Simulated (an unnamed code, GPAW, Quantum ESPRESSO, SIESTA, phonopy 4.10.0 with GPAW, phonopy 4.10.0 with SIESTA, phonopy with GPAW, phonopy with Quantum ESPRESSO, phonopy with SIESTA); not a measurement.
# LiH (Fm-3m): frozen phonons in the unit cell, part 2 of 2

Wanted: relaxed cell and Γ modes of LiH (Fm-3m), from more than one program.

Quantum ESPRESSO 7.5; DFT PBE, plane waves, GBRV ultrasoft pseudopotentials (first level; the others are named where they enter).

So far, highest optical zone-centre mode (no LO-TO term) (cm⁻¹): step 5 (force constants by phonopy, Quantum ESPRESSO PBE (own cell)) 584.

The database entry behind the starting cell differs from later determinations by our own check (the deuteride, about 0.2 % short), so it need not match the best structure at ambient conditions.

## (7) Force constants by phonopy, SIESTA PBE TZP

Level of this step: DFT PBE, numerical atomic orbitals (TZP), PseudoDojo norm-conserving pseudopotentials converted to PSML (phonopy 4.10.0 with SIESTA).

phonons.py reads:

```python
import numpy as np
import phonopy

ph = phonopy.load('phonopy_disp.yaml', produce_fc=False, is_nac=False)
f = np.load('forces.npy')
ph.forces = f - f.mean(axis=1, keepdims=True)
ph.produce_force_constants()
ph.symmetrize_force_constants()
ph.run_qpoints([[0, 0, 0]])
print('THz', np.round(ph.qpoints.frequencies[0], 3))
ph.set_irreps([0, 0, 0], degeneracy_tolerance=0.05)
ph.show_irreps()
```

Started as:

```
> python phonons.py
```

The program printed:

```text
THz [-0.     0.     0.    17.638 17.638 17.638]

-------------------------------
  Irreducible representations
-------------------------------
q-point: [0. 0. 0.]
Point group: m-3m
Point group at q-point: m-3m

Original rotation matrices:

     1         2         3         4         5         6
 --------  --------  --------  --------  --------  --------
  1  0  0  -1  0  0   1  1  1  -1 -1 -1   0  1  0   0 -1  0
  0  1  0   0 -1  0   0  0 -1   0  0  1   1  0  0  -1  0  0
  0  0  1   0  0 -1  -1  0  0   1  0  0  -1 -1 -1   1  1  1

     7         8         9        10        11        12
 --------  --------  --------  --------  --------  --------
  0  0 -1   0  0  1   0  0  1   0  0 -1  -1  0  0   1  0  0
  1  1  1  -1 -1 -1  -1 -1 -1   1  1  1   0 -1  0   0  1  0
  0 -1  0   0  1  0   1  0  0  -1  0  0   1  1  1  -1 -1 -1

    13        14        15        16        17        18
 --------  --------  --------  --------  --------  --------
 -1 -1 -1   1  1  1   0 -1  0   0  1  0   0  0  1   0  0 -1
  0  0  1   0  0 -1  -1  0  0   1  0  0   0  1  0   0 -1  0
  0  1  0   0 -1  0   0  0 -1   0  0  1  -1 -1 -1   1  1  1

    19        20        21        22        23        24
 --------  --------  --------  --------  --------  --------
 -1  0  0   1  0  0  -1 -1 -1   1  1  1   0 -1  0   0  1  0
  0  0 -1   0  0  1   1  0  0  -1  0  0   1  1  1  -1 -1 -1
  0 -1  0   0  1  0   0  0  1   0  0 -1  -1  0  0   1  0  0

    25        26        27        28        29        30
 --------  --------  --------  --------  --------  --------
  1  0  0  -1  0  0   1  1  1  -1 -1 -1   0  1  0   0 -1  0
 -1 -1 -1   1  1  1   0 -1  0   0  1  0   0  0  1   0  0 -1
  0  1  0   0 -1  0   0  0 -1   0  0  1   1  0  0  -1  0  0

    31        32        33        34        35        36
 --------  --------  --------  --------  --------  --------
  0  0 -1   0  0  1  -1 -1 -1   1  1  1   0 -1  0   0  1  0
[...]
37        38        39        40        41        42
 --------  --------  --------  --------  --------  --------
[...]
43        44        45        46        47        48
 --------  --------  --------  --------  --------  --------
[...]
Transformation matrix:

-0.500  0.000 -0.500
 0.000  0.500  0.500
 0.500  0.500  0.000

Rotation matrices after transformation matrix:

     E         i        C4        S4       C4^2       sgh
 --------  --------  --------  --------  --------  --------
[...]
C4        S4       C4^2       sgh       C2        sgd
 --------  --------  --------  --------  --------  --------
[...]
C4^2       sgh       C2        sgd       C3        S6
 --------  --------  --------  --------  --------  --------
[...]
C2        sgd       C3        S6        C4        S4
 --------  --------  --------  --------  --------  --------
[...]
C3        S6        C2        sgd       C3        S6
 --------  --------  --------  --------  --------  --------
[...]
C4        S4        C3        S6        C4        S4
 --------  --------  --------  --------  --------  --------
[...]
0  1  0   0 -1  0   0  0  1   0  0 -1   0  0  1   0  0 -1
  1  0  0  -1  0  0   1  0  0  -1  0  0   0 -1  0   0  1  0

    C3        S6        C2        sgd       C3        S6
 --------  --------  --------  --------  --------  --------
  0 -1  0   0  1  0  -1  0  0   1  0  0   0 -1  0   0  1  0
  0  0  1   0  0 -1   0  0  1   0  0 -1   0  0 -1   0  0  1
 -1  0  0   1  0  0   0  1  0   0 -1  0   1  0  0  -1  0  0

    C2        sgd       C3        S6        C4        S4
 --------  --------  --------  --------  --------  --------
 -1  0  0   1  0  0   0  1  0   0 -1  0   1  0  0  -1  0  0
  0  0 -1   0  0  1   0  0 -1   0  0  1   0  0 -1   0  0  1
  0 -1  0   0  1  0  -1  0  0   1  0  0   0  1  0   0 -1  0

Character table:

  1 (   0.000): T1u
    ( 3,   0.0) ( 3, 180.0) ( 1,   0.0) ( 1, 180.0) ( 1, 180.0) ( 1,   0.0)
    ( 1,   0.0) ( 1, 180.0) ( 1, 180.0) ( 1,   0.0) ( 1, 180.0) ( 1,   0.0)
    ( 1, 180.0) ( 1,   0.0) ( 1, 180.0) ( 1,   0.0) ( 0,   0.0) ( 0,   0.0)
    ( 1, 180.0) ( 1,   0.0) ( 0,   0.0) ( 0,   0.0) ( 1,   0.0) ( 1, 180.0)
    ( 0,   0.0) ( 0,   0.0) ( 1, 180.0) ( 1,   0.0) ( 0,   0.0) ( 0,   0.0)
    ( 1,   0.0) ( 1, 180.0) ( 0,   0.0) ( 0,   0.0) ( 1,   0.0) ( 1, 180.0)
    ( 0,   0.0) ( 0,   0.0) ( 1, 180.0) ( 1,   0.0) ( 0,   0.0) ( 0,   0.0)
    ( 1, 180.0) ( 1,   0.0) ( 0,   0.0) ( 0,   0.0) ( 1,   0.0) ( 1, 180.0)

  4 (  17.638): T1u
    ( 3,   0.0) ( 3, 180.0) ( 1,   0.0) ( 1, 180.0) ( 1, 180.0) ( 1,   0.0)
    ( 1,   0.0) ( 1, 180.0) ( 1, 180.0) ( 1,   0.0) ( 1, 180.0) ( 1,   0.0)
    ( 1, 180.0) ( 1,   0.0) ( 1, 180.0) ( 1,   0.0) ( 0,   0.0) ( 0,   0.0)
    ( 1, 180.0) ( 1,   0.0) ( 0,   0.0) ( 0,   0.0) ( 1,   0.0) ( 1, 180.0)
    ( 0,   0.0) ( 0,   0.0) ( 1, 180.0) ( 1,   0.0) ( 0,   0.0) ( 0,   0.0)
    ( 1,   0.0) ( 1, 180.0) ( 0,   0.0) ( 0,   0.0) ( 1,   0.0) ( 1, 180.0)
    ( 0,   0.0) ( 0,   0.0) ( 1, 180.0) ( 1,   0.0) ( 0,   0.0) ( 0,   0.0)
    ( 1, 180.0) ( 1,   0.0) ( 0,   0.0) ( 0,   0.0) ( 1,   0.0) ( 1, 180.0)
```

Worked out from the results:

- highest optical zone-centre mode (no LO-TO term): 588.4 cm⁻¹
- lowest optical zone-centre mode: 588.4 cm⁻¹

No LO-TO term; unit eigenvectors of the mass-weighted matrix. Modes at Γ, with each element's share of the kinetic energy:

```
mode  frequency (cm⁻¹)  symmetry  Li %  H %
   1               0.0       T1u    87   13
   2               0.0       T1u    87   13
   3               0.0       T1u    87   13
   4             588.4       T1u    13   87
   5             588.4       T1u    13   87
   6             588.4       T1u    13   87
```

The highest optical mode goes from 584 cm⁻¹ in the first level to 588 cm⁻¹ in the same cell.

## (8) The two compared: Quantum ESPRESSO PBE GBRV ultrasoft 45 (own cell) and SIESTA PBE TZP

Both runs label their modes, so like is set beside like.

The SIESTA run has an energy shift of 0.01 Ry.

Worked out from the results:

```
root-mean-square difference : 4.2 cm⁻¹
largest difference          : 4.2 cm⁻¹
```

Optical modes, paired by symmetry label. Frequencies side by side, by row:

```
q (reciprocal lattice)  mode  Quantum ESPRESSO PBE GBRV ultrasoft 45 (own cell) (cm⁻¹)  SIESTA PBE TZP (cm⁻¹)
                 0 0 0     4                                                     584.1                  588.4
                 0 0 0     5                                                     584.1                  588.4
                 0 0 0     6                                                     584.1                  588.4
```

The largest difference on the solved modes is 4.2 cm⁻¹, 0.72 % of the first level's highest frequency, on a mode that goes from 584 to 588 cm⁻¹.

## (9) Forces on displaced atoms, SIESTA PBE DZP

Strictly confined atomic orbitals (DZP) keep the basis small; forces then carry an error of the basis and a ripple from the real-space grid.

This step: DFT PBE, numerical atomic orbitals (DZP), PseudoDojo norm-conserving pseudopotentials converted to PSML (SIESTA 5.4.2).

forces.py reads:

```python
import os
import numpy as np
from ase.io import read, write
from ase.units import Rydberg
from ase.calculators.siesta import Siesta
from ase.calculators.siesta.parameters import Species
from glob import glob

def calculator(label):
    return Siesta(label='siesta', directory=label, command='mpirun -n 2 siesta < PREFIX.fdf > PREFIX.out', xc='PBE', basis_set='DZP',
                  energy_shift=0.002 * Rydberg, mesh_cutoff=800 * Rydberg, spin='non-polarized', pseudo_path=os.path.abspath('pseudo'), symlink_pseudos=True,
                  species=[Species(symbol=e, basis_set='DZP', pseudopotential=e + '.psml') for e in ['Li', 'H']],
                  fdf_arguments={'kgrid.MonkhorstPack': ['8 0 0 0.0', '0 8 0 0.0', '0 0 8 0.0'], 'SCF.DM.Tolerance': 1e-6, 'MaxSCFIterations': 200, 'SCF.MustConverge': True,
                                 'ElectronicTemperature': '0.01 eV', 'SCF.Mixer.Weight': 0.2, 'SCF.Mixer.History': 8, 'Diag.ParallelOverK': True, 'PAO.Polarization.NonPerturbative': True,
                                 'Grid.CellSampling': ['0.5 0.5 0.0', '0.5 0.0 0.5', '0.0 0.5 0.5']})

forces = []
for name in sorted(glob('POSCAR-*')):
    atoms = read(name, format='vasp')
    atoms.calc = calculator(name.replace('POSCAR', 'disp'))
    forces.append(atoms.get_forces())
    print(name, 'energy', round(atoms.get_potential_energy(), 6), 'eV  largest force', round(float(abs(forces[-1]).max()), 5), 'eV/A', flush=True)
np.save('forces.npy', np.array(forces))
```

POSCAR reads:

```
Li H 
 1.0000000000000000
    -2.0036186999999992    0.0000000000000000    2.0036186999999996
     0.0000000000000000    2.0036186999999979    2.0036186999999992
    -2.0036186999999992    2.0036186999999979    0.0000000000000000
 Li  H  
   1   1
Direct
  0.0000000000000000  0.0000000000000000  0.0000000000000000
  0.5000000000000000  0.5000000000000001  0.5000000000000000
```

displace.py reads:

```python
import phonopy
from phonopy.interface.calculator import read_crystal_structure, write_supercells_with_displacements

cell, info = read_crystal_structure('POSCAR', interface_mode='vasp')
ph = phonopy.Phonopy(cell, supercell_matrix=[1, 1, 1], primitive_matrix='P')
ph.generate_displacements(distance=0.02)
write_supercells_with_displacements('vasp', ph.supercell, ph.supercells_with_displacements)
ph.save('phonopy_disp.yaml')
print(len(ph.supercells_with_displacements), 'displaced supercells of', len(ph.supercell), 'atoms')
```

Started as:

```
> python displace.py
> python forces.py
```

The program printed:

```text
POSCAR-001 energy -212.640055 eV  largest force 0.01619 eV/A
POSCAR-002 energy -212.640055 eV  largest force 0.01615 eV/A
```

Numbers from this step:

```
net force left over, by displaced cell : 5.00e-5, 3.00e-5 eV/Å
```

The largest force component is 0.016 eV/Å.

## (10) From forces to phonons, SIESTA PBE DZP

phonons.py is that of step 7.

Started as:

```
> python phonons.py
```

The program printed:

```text
THz [ 0.     0.     0.    17.815 17.815 17.815]

-------------------------------
  Irreducible representations
-------------------------------
q-point: [0. 0. 0.]
Point group: m-3m
Point group at q-point: m-3m

Original rotation matrices:

     1         2         3         4         5         6
 --------  --------  --------  --------  --------  --------
  1  0  0  -1  0  0   1  1  1  -1 -1 -1   0  1  0   0 -1  0
  0  1  0   0 -1  0   0  0 -1   0  0  1   1  0  0  -1  0  0
  0  0  1   0  0 -1  -1  0  0   1  0  0  -1 -1 -1   1  1  1

     7         8         9        10        11        12
 --------  --------  --------  --------  --------  --------
[...]
13        14        15        16        17        18
 --------  --------  --------  --------  --------  --------
[...]
37        38        39        40        41        42
[...]
43        44        45        46        47        48
[...]
Transformation matrix:

-0.500  0.000 -0.500
 0.000  0.500  0.500
 0.500  0.500  0.000

[...]
C4        S4       C4^2       sgh       C2        sgd
[...]
C4^2       sgh       C2        sgd       C3        S6
[...]
C2        sgd       C3        S6        C4        S4
[...]
C3        S6        C2        sgd       C3        S6
[...]
C4        S4        C3        S6        C4        S4
[...]
C3        S6        C2        sgd       C3        S6
 --------  --------  --------  --------  --------  --------
[...]
C2        sgd       C3        S6        C4        S4
 --------  --------  --------  --------  --------  --------
[...]
0  0 -1   0  0  1   0  0 -1   0  0  1   0  0 -1   0  0  1
  0 -1  0   0  1  0  -1  0  0   1  0  0   0  1  0   0 -1  0

Character table:

  1 (  -0.000): T1u
    ( 3,   0.0) ( 3, 180.0) ( 1,   0.0) ( 1, 180.0) ( 1, 180.0) ( 1,   0.0)
    ( 1,   0.0) ( 1, 180.0) ( 1, 180.0) ( 1,   0.0) ( 1, 180.0) ( 1,   0.0)
    ( 1, 180.0) ( 1,   0.0) ( 1, 180.0) ( 1,   0.0) ( 0,   0.0) ( 0,   0.0)
[...]
4 (  17.815): T1u
[...]
( 0,   0.0) ( 0,   0.0) ( 1, 180.0) ( 1,   0.0) ( 0,   0.0) ( 0,   0.0)
    ( 1, 180.0) ( 1,   0.0) ( 0,   0.0) ( 0,   0.0) ( 1,   0.0) ( 1, 180.0)
```

Worked out from the results:

- highest optical zone-centre mode (no LO-TO term): 594.2 cm⁻¹
- lowest optical zone-centre mode: 594.2 cm⁻¹

No LO-TO term; unit eigenvectors of the mass-weighted matrix. Modes at Γ, with each element's share of the kinetic energy:

```
mode  frequency (cm⁻¹)  symmetry  Li %  H %
   1               0.0       T1u    87   13
   2               0.0       T1u    87   13
   3               0.0       T1u    87   13
   4             594.2       T1u    13   87
   5             594.2       T1u    13   87
   6             594.2       T1u    13   87
```

The highest optical mode goes from 584 cm⁻¹ in the first level to 594 cm⁻¹ in the same cell.

## (11) Side by side: Quantum ESPRESSO PBE GBRV ultrasoft 45 (own cell) and SIESTA PBE DZP

The SIESTA run has an energy shift of 0.002 Ry.

Worked out from the results:

| Item | Value |
| --- | --- |
| root-mean-square difference | 10.08 cm⁻¹ |
| largest difference | 10.08 cm⁻¹ |

Optical modes, paired by symmetry label. Frequencies side by side, by row:

```
q (reciprocal lattice)  mode  Quantum ESPRESSO PBE GBRV ultrasoft 45 (own cell) (cm⁻¹)  SIESTA PBE DZP (cm⁻¹)
                 0 0 0     4                                                     584.1                  594.2
                 0 0 0     5                                                     584.1                  594.2
                 0 0 0     6                                                     584.1                  594.2
```

The largest difference on the solved modes is 10.1 cm⁻¹, 1.7 % of the first level's highest frequency, on a mode that goes from 584 to 594 cm⁻¹.

## (12) Forces on displaced atoms, GPAW PBE szp(dzp)

Atomic orbitals (szp(dzp)) on a grid make a smaller and less complete basis than plane waves.

This step: DFT PBE, scalar-relativistic, numerical atomic orbitals (szp(dzp)), GPAW PAW setups (GPAW 26.7.0).

forces.py reads:

```python
import os
import numpy as np
from ase.io import read, write
from gpaw import GPAW, FermiDirac
from glob import glob
from ase.parallel import parprint, world

def calculator(label):
    return GPAW(mode='lcao', basis='szp(dzp)', h=0.14, xc='PBE', kpts={'size': (8, 8, 8), 'gamma': True},
                occupations=FermiDirac(0.01), convergence={'density': 1e-7}, maxiter=200, txt=label + '.txt')

forces = []
for name in sorted(glob('POSCAR-*')):
    atoms = read(name, format='vasp')
    atoms.calc = calculator(name.replace('POSCAR', 'disp'))
    forces.append(atoms.get_forces())
    parprint(name, 'energy', round(atoms.get_potential_energy(), 6), 'eV  largest force', round(float(abs(forces[-1]).max()), 5), 'eV/A', flush=True)
if world.rank == 0:
    np.save('forces.npy', np.array(forces))
```

POSCAR is that of step 9.

displace.py is that of step 9.

Started as:

```
> python displace.py
> mpirun -n 2 gpaw python forces.py
```

The program printed:

```text
POSCAR-001 energy -5.933466 eV  largest force 0.02215 eV/A
POSCAR-002 energy -5.933379 eV  largest force 0.02411 eV/A
```

Numbers from this step:

```
net force left over, by displaced cell : 6.30e-4, 0.00259 eV/Å
```

The largest force components lie between 0.022 and 0.024 eV/Å.

## (13) Force constants by phonopy, GPAW PBE szp(dzp)

phonons.py is that of step 10.

Started as:

```
> python phonons.py
```

The program printed:

```text
THz [-0.    -0.     0.    20.935 20.935 20.935]

-------------------------------
  Irreducible representations
-------------------------------
q-point: [0. 0. 0.]
Point group: m-3m
Point group at q-point: m-3m

Original rotation matrices:

     1         2         3         4         5         6
 --------  --------  --------  --------  --------  --------
  1  0  0  -1  0  0   1  1  1  -1 -1 -1   0  1  0   0 -1  0
  0  1  0   0 -1  0   0  0 -1   0  0  1   1  0  0  -1  0  0
  0  0  1   0  0 -1  -1  0  0   1  0  0  -1 -1 -1   1  1  1

     7         8         9        10        11        12
 --------  --------  --------  --------  --------  --------
[...]
13        14        15        16        17        18
 --------  --------  --------  --------  --------  --------
[...]
37        38        39        40        41        42
[...]
43        44        45        46        47        48
[...]
Transformation matrix:

-0.500  0.000 -0.500
 0.000  0.500  0.500
 0.500  0.500  0.000

[...]
C4        S4       C4^2       sgh       C2        sgd
[...]
C4^2       sgh       C2        sgd       C3        S6
[...]
C2        sgd       C3        S6        C4        S4
[...]
C3        S6        C2        sgd       C3        S6
[...]
C4        S4        C3        S6        C4        S4
[...]
C3        S6        C2        sgd       C3        S6
 --------  --------  --------  --------  --------  --------
[...]
C2        sgd       C3        S6        C4        S4
 --------  --------  --------  --------  --------  --------
[...]
0  0 -1   0  0  1   0  0 -1   0  0  1   0  0 -1   0  0  1
  0 -1  0   0  1  0  -1  0  0   1  0  0   0  1  0   0 -1  0

Character table:

  1 (  -0.000): T1u
    ( 3,   0.0) ( 3, 180.0) ( 1,   0.0) ( 1, 180.0) ( 1, 180.0) ( 1,   0.0)
    ( 1,   0.0) ( 1, 180.0) ( 1, 180.0) ( 1,   0.0) ( 1, 180.0) ( 1,   0.0)
    ( 1, 180.0) ( 1,   0.0) ( 1, 180.0) ( 1,   0.0) ( 0,   0.0) ( 0,   0.0)
[...]
4 (  20.935): T1u
[...]
( 0,   0.0) ( 0,   0.0) ( 1, 180.0) ( 1,   0.0) ( 0,   0.0) ( 0,   0.0)
    ( 1, 180.0) ( 1,   0.0) ( 0,   0.0) ( 0,   0.0) ( 1,   0.0) ( 1, 180.0)
```

Worked out from the results:

```
highest optical zone-centre mode (no LO-TO term) : 698.3 cm⁻¹
lowest optical zone-centre mode                  : 698.3 cm⁻¹
```

No LO-TO term; unit eigenvectors of the mass-weighted matrix. Modes at Γ, with each element's share of the kinetic energy:

```
mode  frequency (cm⁻¹)  symmetry  Li %  H %
   1               0.0       T1u    87   13
   2               0.0       T1u    87   13
   3               0.0       T1u    87   13
   4             698.3       T1u    13   87
   5             698.3       T1u    13   87
   6             698.3       T1u    13   87
```

The highest optical mode goes from 584 cm⁻¹ in the first level to 698 cm⁻¹ in the same cell.

## (14) The two compared: Quantum ESPRESSO PBE GBRV ultrasoft 45 (own cell) and GPAW PBE szp(dzp)

Worked out from the results:

- root-mean-square difference: 114.2 cm⁻¹
- largest difference: 114.2 cm⁻¹

Optical modes, paired by symmetry label. Frequencies side by side, by row:

```
q (reciprocal lattice)  mode  Quantum ESPRESSO PBE GBRV ultrasoft 45 (own cell) (cm⁻¹)  GPAW PBE szp(dzp) (cm⁻¹)
                 0 0 0     4                                                     584.1                     698.3
                 0 0 0     5                                                     584.1                     698.3
                 0 0 0     6                                                     584.1                     698.3
```

The largest difference on the solved modes is 114.2 cm⁻¹, 20 % of the first level's highest frequency, on a mode that goes from 584 to 698 cm⁻¹. With one functional a miss of this size is no scatter between programs: it points to the atomic-orbital basis or the pseudopotentials of the second run.

## (15) All levels side by side

Results are set side by side.

Optical modes at the zone centre, no LO-TO term. Levels:

```
                                            level  volume (Å³/atom)  highest (cm⁻¹)  median (cm⁻¹)  lowest optical (cm⁻¹)  imaginary modes
Quantum ESPRESSO PBE GBRV ultrasoft 45 (own cell)             8.044           584.1          584.1                  584.1                0
                                   SIESTA PBE TZP             8.044           588.4          588.4                  588.4                0
                                   SIESTA PBE DZP             8.044           594.2          594.2                  594.2                0
                                GPAW PBE szp(dzp)             8.044           698.3          698.3                  698.3                0
```

The highest mode spans 584.1 to 698.3 cm⁻¹ over the rows.

## (16) Summary of results

| Quantity | Value |
| --- | --- |
| space group after relaxation | Fm-3m |
| highest and lowest optical mode, Quantum ESPRESSO PBE GBRV ultrasoft 45 (own cell) | 584 and 584 cm⁻¹ |
| highest and lowest optical mode, SIESTA PBE TZP | 588 and 588 cm⁻¹ |
| highest and lowest optical mode, SIESTA PBE DZP | 594 and 594 cm⁻¹ |
| highest and lowest optical mode, GPAW PBE szp(dzp) | 698 and 698 cm⁻¹ |
| highest optical zone-centre mode (no LO-TO term) (first level) | 584.1 cm⁻¹ |

In words: With Quantum ESPRESSO PBE the optical modes of LiH at the zone centre lie at 584 cm⁻¹, so it is stable at Γ. Without the LO-TO term the highest polar mode is the transverse one. In the first level's cell, SIESTA PBE TZP misses Quantum ESPRESSO PBE GBRV ultrasoft 45 by 0.72 %, and GPAW PBE szp(dzp), the farthest, misses it by 20 % of its highest frequency (root mean square). Of the further levels SIESTA PBE TZP and SIESTA PBE DZP stand closest, 1.0 % apart by the same measure. No row of the table has an imaginary mode at the zone centre; other wavevectors were not solved. No LO-TO term was added to the displaced-cell results, so polar modes near Γ lack their splitting. These are harmonic frequencies at zero temperature: anharmonic shifts and linewidths and thermal expansion are left out.

[Host names and launcher messages were left out of these logs when they were recorded.]

[Logs are printed without paths, hosts, clocks, repeated set-up lines and the standing remarks that a program may print on its own settings, such as how far it seeks lower states.]

[Hosts, paths, dates, database ids (printed as entryN), source tags and the programs' standing remarks are cut or masked in the printed files.]
